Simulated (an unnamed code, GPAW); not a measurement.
# SnPbSe2 (model structure): second-harmonic generation and kin

How strongly does SnPbSe2 (model structure) double the frequency of light? The structure is a model built here, which may or may not match a known phase. The cell is first relaxed with the unnamed code.

Program: GPAW 26.7.0. Level of theory: DFT, revPBE, plane-wave PAW (GPAW data sets), scalar-relativistic, independent-particle second-harmonic generation. Results are calculated unless marked as measured.

This is a report of a sequence of runs, with most program output left out.

### 1. The starting structure

The cell holds 4 atoms: 1 Pb, 1 Sn and 2 Se. Its edges and angles: a = 4.896 Å, b = 4.145 Å, c = 29.892 Å, α = 90.0°, β = 90.0°, γ = 90.0°. All Ge replaced by Pb in a single layer of SnGeSe2. Vacuum lies along c. The height across the vacuum is the one that the program set for its solve, not the one typed.

Structure file:

```cif
data_structure
_symmetry_space_group_name_H-M 'P 1'
_symmetry_Int_Tables_number 1
_cell_length_a 4.8964
_cell_length_b 4.1453
_cell_length_c 29.8923
_cell_angle_alpha 90.000
_cell_angle_beta 90.000
_cell_angle_gamma 90.000
_cell_volume 606.72
loop_
_atom_site_label
_atom_site_type_symbol
_atom_site_fract_x
_atom_site_fract_y
_atom_site_fract_z
_atom_site_occupancy
Pb1 Pb 0.48899 0.50000 0.36725 1
Sn2 Sn 0.00000 0.00000 0.26534 1
Se3 Se 0.13242 0.00000 0.36082 1
Se4 Se 0.60198 0.50000 0.28039 1
```

### 2. Relaxation

The structure was built or cut out here, so it is relaxed before any spectrum is computed.

This step: DFT, revPBE, plane-wave PAW, default files, scalar-relativistic, relaxation (unnamed code).

input.yaml

```yaml
crystal:
  lattice:
    - [4.89636634, 0.0, 0.0]
    - [0.0, 4.14531651, 0.0]
    - [0.0, 0.0, 18.90971978]
  atoms:
    - { symbol: Pb, position: [0.48898564, 0.5, 0.58054502] }
    - { symbol: Sn, position: [0.0, 0.0, 0.41945498] }
    - { symbol: Se, position: [0.13241914, 0.0, 0.57037869] }
    - { symbol: Se, position: [0.6019789, 0.5, 0.44323649] }
  periodic: [true, true, false]
kpoints:
  mp_grid: { grid: [5, 6, 1] }
scf:
  occupations: { method: fermi_dirac, width: 0.05 }
hamiltonian:
  xc: revpbe
output:
  forces: true
  stress: true
relax:
  f_tol: 0.02
  max_steps: 50
  cell: {}
```

Command:

```
> dft run input.yaml --threads 1 --pin off --max-ram 4096MiB --backend cpu --events-out ev --progress --plain --runs-dir out
```

Elapsed: 3.7 min, on 1 thread of Arm Neoverse V1, shared host; peak memory 0.72 GiB.

With the open boundary the program solves in a cell lengthened to 29.9 Å along the normal; volumes below are of that cell.

The steps of the relaxation:

```
step  energy less that of the first step (eV)  largest force component (eV/Å)  volume (Å³)
   1                                   0.0000                          1.5461       606.72
   2                                  -0.3230                          0.6344       611.44
   3                                  -0.3904                          0.1488       615.81
   4                                  -0.4050                          0.0831       617.00
   5                                  -0.4119                          0.0939       615.98
   6                                  -0.4293                          0.1190       607.22
   7                                  -0.4381                          0.0880       593.76
   8                                  -0.4391                          0.0363       593.78
   9                                  -0.4399                          0.0171       592.48
 10*                                  -0.4398                          0.0172       592.48
```

Relaxation steps marked * repeat the geometry before them on a plane-wave basis chosen anew for their cell, so energy and pressure can jump there.

Forces are held to the 2 operations that the run works with; a distortion that breaks them can't arise in this run.

```
cell as run  before  after  change
      a (Å)   4.896  4.524  -7.6 %
      b (Å)   4.145  4.381  +5.7 %
```

The atoms that moved most (Å, along periodic axes as changes of fractional coordinates times the final cell, across vacuum about the mean position):

```
atom      dx     dy      dz  length
 Se3  -0.255  0.000   0.107   0.277
 Se4  -0.037  0.000  -0.264   0.267
 Sn2   0.080  0.000   0.214   0.228
 Pb1   0.212  0.000  -0.057   0.219
```

The relaxed structure:

```xyz
4
Lattice="4.5241 0.0000 0.0000 0.0000 4.3811 0.0000 0.0000 0.0000 29.8923" Properties=species:S:1:pos:R:3
Pb    2.4239    2.1905   10.9214
Sn    0.0802    0.0000    8.1455
Se    0.3441    0.0000   10.8928
Se    2.6866    2.1905    8.1172
```

The relaxation ends with a largest force component of 0.017 eV/Å.

### 3. Ground state

The self-consistent density comes first; it also tells whether there is a gap, which decides the occupations and the need for a Drude term.

This step: DFT, revPBE, plane-wave PAW (GPAW data sets), scalar-relativistic, ground state (GPAW 26.7.0).

The cell differs from the one that the last finished run ended in (c 29.892 → 18.910 Å).

gs.py

```python
from ase import Atoms
from ase.dft.bandgap import bandgap
from gpaw import GPAW, PW, FermiDirac

atoms = Atoms(['Pb', 'Sn', 'Se', 'Se'],
              cell=[[4.524104566400, 0.000000000000, 0.000000000000],
                    [0.000000000000, 4.381055326100, 0.000000000000],
                    [0.000000000000, 0.000000000000, 18.909719780000]],
              scaled_positions=[[0.535768305500, 0.500000000000, 0.574146574200],
                                [0.017717898100, 0.000000000000, 0.427345146300],
                                [0.076054104100, 0.000000000000, 0.572631492200],
                                [0.593843372400, 0.500000000000, 0.425853425800]],
              pbc=[True, True, False])
atoms.calc = GPAW(mode=PW(400), xc='revPBE', kpts={'size': (5, 5, 1), 'gamma': True},
                  occupations=FermiDirac(0.05), maxiter=150, txt='gs.txt')
print('energy (eV)', atoms.get_potential_energy())
print('Fermi level (eV)', atoms.calc.get_fermi_level())
print('valence electrons', atoms.calc.get_number_of_electrons())
print('gap (eV)', bandgap(atoms.calc, output=None)[0])
print('direct gap (eV)', bandgap(atoms.calc, direct=True, output=None)[0])
atoms.calc.write('gs.gpw')
```

Command:

```
> OMP_NUM_THREADS=1 python gs.py
```

Numbers from this step:

* energy: -15.35 eV
* Fermi energy: -0.7660 eV
* gap on the k-mesh: 1.237 eV
* direct gap on the mesh: 1.263 eV
* electrons: 40

There is a gap, 1.24 eV on this mesh (points off the mesh can give less).

### 4. Momentum matrix elements

First the matrix elements, on the mesh without point-group folding.

This step: DFT, revPBE, plane-wave PAW (GPAW data sets), scalar-relativistic, bands at fixed density, momentum matrix elements (GPAW 26.7.0).

nlo.py

```python
from ase.dft.bandgap import bandgap
from gpaw import GPAW, FermiDirac
from gpaw.nlopt.matrixel import make_nlodata

calc = GPAW('gs.gpw').fixed_density(kpts={'size': (12, 12, 1), 'gamma': True}, nbands=42, convergence={'bands': 36},
                                    occupations=FermiDirac(0.001), symmetry={'point_group': False, 'time_reversal': True}, txt='nlo.txt')
print('gap (eV)', bandgap(calc, output=None)[0])
print('direct gap (eV)', bandgap(calc, direct=True, output=None)[0])
print('top band over the Fermi level (eV)', min(calc.get_eigenvalues(kpt=k)[35] for k in range(len(calc.get_ibz_k_points()))) - calc.get_fermi_level())
calc.write('nlo.gpw', mode='all')
make_nlodata('nlo.gpw', ni=0, nf=36).write('mml.npz')
```

Command:

```
> OMP_NUM_THREADS=1 python nlo.py
```

Numbers from this step:

- direct gap on the mesh: 1.217 eV

### 5. Second-harmonic generation

The second-order response, which needs sums over three bands.

This step: DFT, revPBE, plane-wave PAW (GPAW data sets), scalar-relativistic, independent-particle second-harmonic generation (GPAW 26.7.0).

shg.py

```python
import numpy as np
from gpaw.mpi import world
from gpaw.nlopt.basic import NLOData
from gpaw.nlopt.shg import get_shg

nlodata = NLOData.load('mml.npz', comm=world)
w = np.linspace(0.05, 6, 121)
for pol in ['xxx', 'xxz', 'xyy', 'xzz']:
    x = get_shg(nlodata, freqs=w, eta=0.1, pol=pol, eshift=0, gauge='lg', out_name=f'shg_{pol}.npy')
    np.savetxt(f'shg_{pol}.txt', np.c_[w, x[1].real * 1e12, x[1].imag * 1e12], fmt='%.5g', header='eV, Re and Im chi(2) in pm/V')
```

Command:

```
> OMP_NUM_THREADS=1 python shg.py
```

Numbers from this step:

* largest chi(2) component at low energy: 717.8 nm pm/V
* largest chi(2) at a resonance: 2992 nm pm/V

Sum at mesh points, not converged in k. The |χ(2)(−2ω;ω,ω)| by pump photon energy; values in nm pm/V:

```
pump photon energy (eV)   xxx   xxz   xyy   xzz
                   0.25  38.2   130   882  22.2
                   0.50  58.4   227  2018  41.3
                   0.75  88.9   287  1762  24.4
                   1.00  58.1   489  1364  16.0
                   1.25   660   498  1080  17.5
                   1.50   399   456   224  18.4
                   1.75   342  99.6   467  24.7
                   2.00   123  59.3   352  23.3
                   2.25   265  19.8   398  14.9
                   2.50   142  67.4   261  25.6
                   2.75  21.3  34.5  27.8  24.0
                   3.00  43.8  20.0  30.7  26.3
                   3.25  23.9  8.75  47.5  35.3
                   3.50  58.1  16.6  53.8  43.1
                   3.75  45.9  13.1   119  47.4
                   4.00  65.9  24.5  74.9  55.2
                   4.25  64.3  26.9  17.3  40.2
                   4.50  41.9  19.2  38.2  26.0
                   4.75  11.2  28.7  19.0  62.6
                   5.00  1.31  18.3  6.81  37.4
                   5.25  20.3  11.1  38.5  33.9
                   5.50  13.1  10.8  35.8  5.62
                   5.75  5.14  9.53  27.2  16.3
                   6.00  10.6  12.0  27.4  11.4
```

### 6. Shift current

Without inversion, absorption moves charge within the cell, which gives a direct current under uniform light.

This step: DFT, revPBE, plane-wave PAW (GPAW data sets), scalar-relativistic, independent-particle shift current (GPAW 26.7.0).

shift.py

```python
import numpy as np
from gpaw.mpi import world
from gpaw.nlopt.basic import NLOData
from gpaw.nlopt.shift import get_shift

nlodata = NLOData.load('mml.npz', comm=world)
w = np.linspace(0.0, 8, 121)
for pol in ['xxx', 'xxz', 'xyy', 'xzz']:
    x = get_shift(nlodata, freqs=w, eta=0.1, pol=pol, eshift=0, Etol=0.01, out_name=f'shift_{pol}.npy')
    np.savetxt(f'shift_{pol}.txt', np.c_[w, x[1].real * 1e6], fmt='%.5g', header='eV, sigma in uA/V^2')
```

Command:

```
> OMP_NUM_THREADS=1 python shift.py
```

Numbers from this step:

- largest shift conductivity in size: 87.47 nm uA/V²

Sum at mesh points, not converged in k. The shift-current conductivity by photon energy; values in nm uA/V²:

```
photon energy (eV)     xxx     xxz     xyy      xzz
               0.0       0       0       0        0
               0.5   0.403   0.170  -0.757  -0.0129
               1.0    1.84   0.628   -2.75  -0.0783
               1.5    43.7   -9.16   -34.7    -2.23
               2.0   -37.5    12.8   -46.2     3.68
               2.5    42.6    31.7   -49.0    -2.56
               3.0    33.5    22.5    31.5    -5.76
               3.5    13.3   0.548   -8.52     4.56
               4.0   -10.2    4.98   0.888     10.1
               4.5    11.4    12.7    27.2     4.23
               5.0   -2.32    16.4    9.30    -32.6
               5.5  -0.275    1.31    11.4    -3.36
               6.0   -5.47   -2.45    15.4   -0.973
               6.5  -0.209    4.31    4.90    -1.68
               7.0   -7.62    1.41    1.08    -2.35
               7.5   -7.72  0.0757    1.03     4.92
               8.0   -5.98    1.07    10.4     3.73
```

### 7. Broadening in the shift current, 0.2 eV

Only the lines' width or shape changes, not the transitions.

shift.py

```python
import numpy as np
from gpaw.mpi import world
from gpaw.nlopt.basic import NLOData
from gpaw.nlopt.shift import get_shift

nlodata = NLOData.load('mml.npz', comm=world)
w = np.linspace(0.0, 8, 121)
for pol in ['xxx', 'xxz']:
    x = get_shift(nlodata, freqs=w, eta=0.2, pol=pol, eshift=0, Etol=0.01, out_name=f'shift_{pol}.npy')
    np.savetxt(f'shift_{pol}.txt', np.c_[w, x[1].real * 1e6], fmt='%.5g', header='eV, sigma in uA/V^2')
```

Command:

```
> OMP_NUM_THREADS=1 python shift.py
```

Read-outs, printed or worked out from the files:

| Quantity | Value |
| --- | --- |
| largest shift conductivity in size | 52.33 nm uA/V² |

Sum at mesh points, not converged in k. Shift-current conductivity against photon energy; values in nm uA/V²:

```
photon energy (eV)       xxx      xxz
               0.0         0        0
               0.2     0.265    0.125
               0.4     0.580    0.261
               0.6      1.02    0.419
               0.8      1.77    0.629
               1.0      3.32    0.986
               1.2      7.53     1.20
               1.4      19.9    -1.68
               1.6      15.9     1.95
               1.8     0.234     11.3
               2.0     -12.9     13.4
               2.2  -0.00672     19.0
               2.4      25.0     25.5
               2.6      43.3     28.0
               2.8      52.3     29.3
               3.0      34.5     23.3
               3.2      19.6     21.1
               3.4      11.6     13.6
               3.6      5.61     1.34
               3.8      1.96     2.09
               4.0     -4.81     5.12
               4.2     -5.47     6.77
               4.4     -2.15     9.67
               4.6      2.73     11.8
               4.8     -1.83     12.3
               5.0     -1.68     12.8
               5.2    -0.926     8.73
               5.4     -1.12     3.11
               5.6     -1.98     1.27
               5.8     -3.53   -0.649
               6.0     -4.11    -1.12
               6.2     -3.47  -0.0440
               6.4     -2.51     2.28
               6.6     -1.29     3.46
               6.8     -3.40     1.56
               7.0     -5.56     1.21
               7.2     -5.80    0.484
               7.4     -6.11  -0.0481
               7.6     -6.26     1.30
               7.8     -6.68     2.37
               8.0     -5.15     2.13
```

### 8. Results

```json
{
 "largest chi(2) component at low energy (second-harmonic generation, xyy)": "718 nm pm/V",
 "largest shift conductivity in size (shift current)": "87.5 nm uA/V²",
 "largest shift conductivity in size (broadening in the shift current, 0.2 eV)": "52.3 nm uA/V²"
}
```

The largest component at low energy is 718 nm pm/V; the highest resonance of the components run reaches 2992 nm pm/V on the program's fine grid, a height that hangs on mesh and broadening. Heights and fine structure depend on the k-mesh and the broadening typed. These are independent-particle sums without local fields or excitons, and a gap that is too small makes χ(2) too large. The scripts print values over the cell's volume; the tables give them times the cell height, 1.89 nm. Spin-orbit coupling is left out although heavy atoms are present.

[Machine, clock and banner lines and Python warnings are left out of the logs.]

[Logs are printed without paths, hosts, clocks, repeated set-up lines and the standing remarks that a program may print on its own settings, such as how far it seeks lower states.]

[Hosts, paths, dates, database ids (printed as entryN), source tags and the programs' standing remarks are cut or masked in the printed files.]
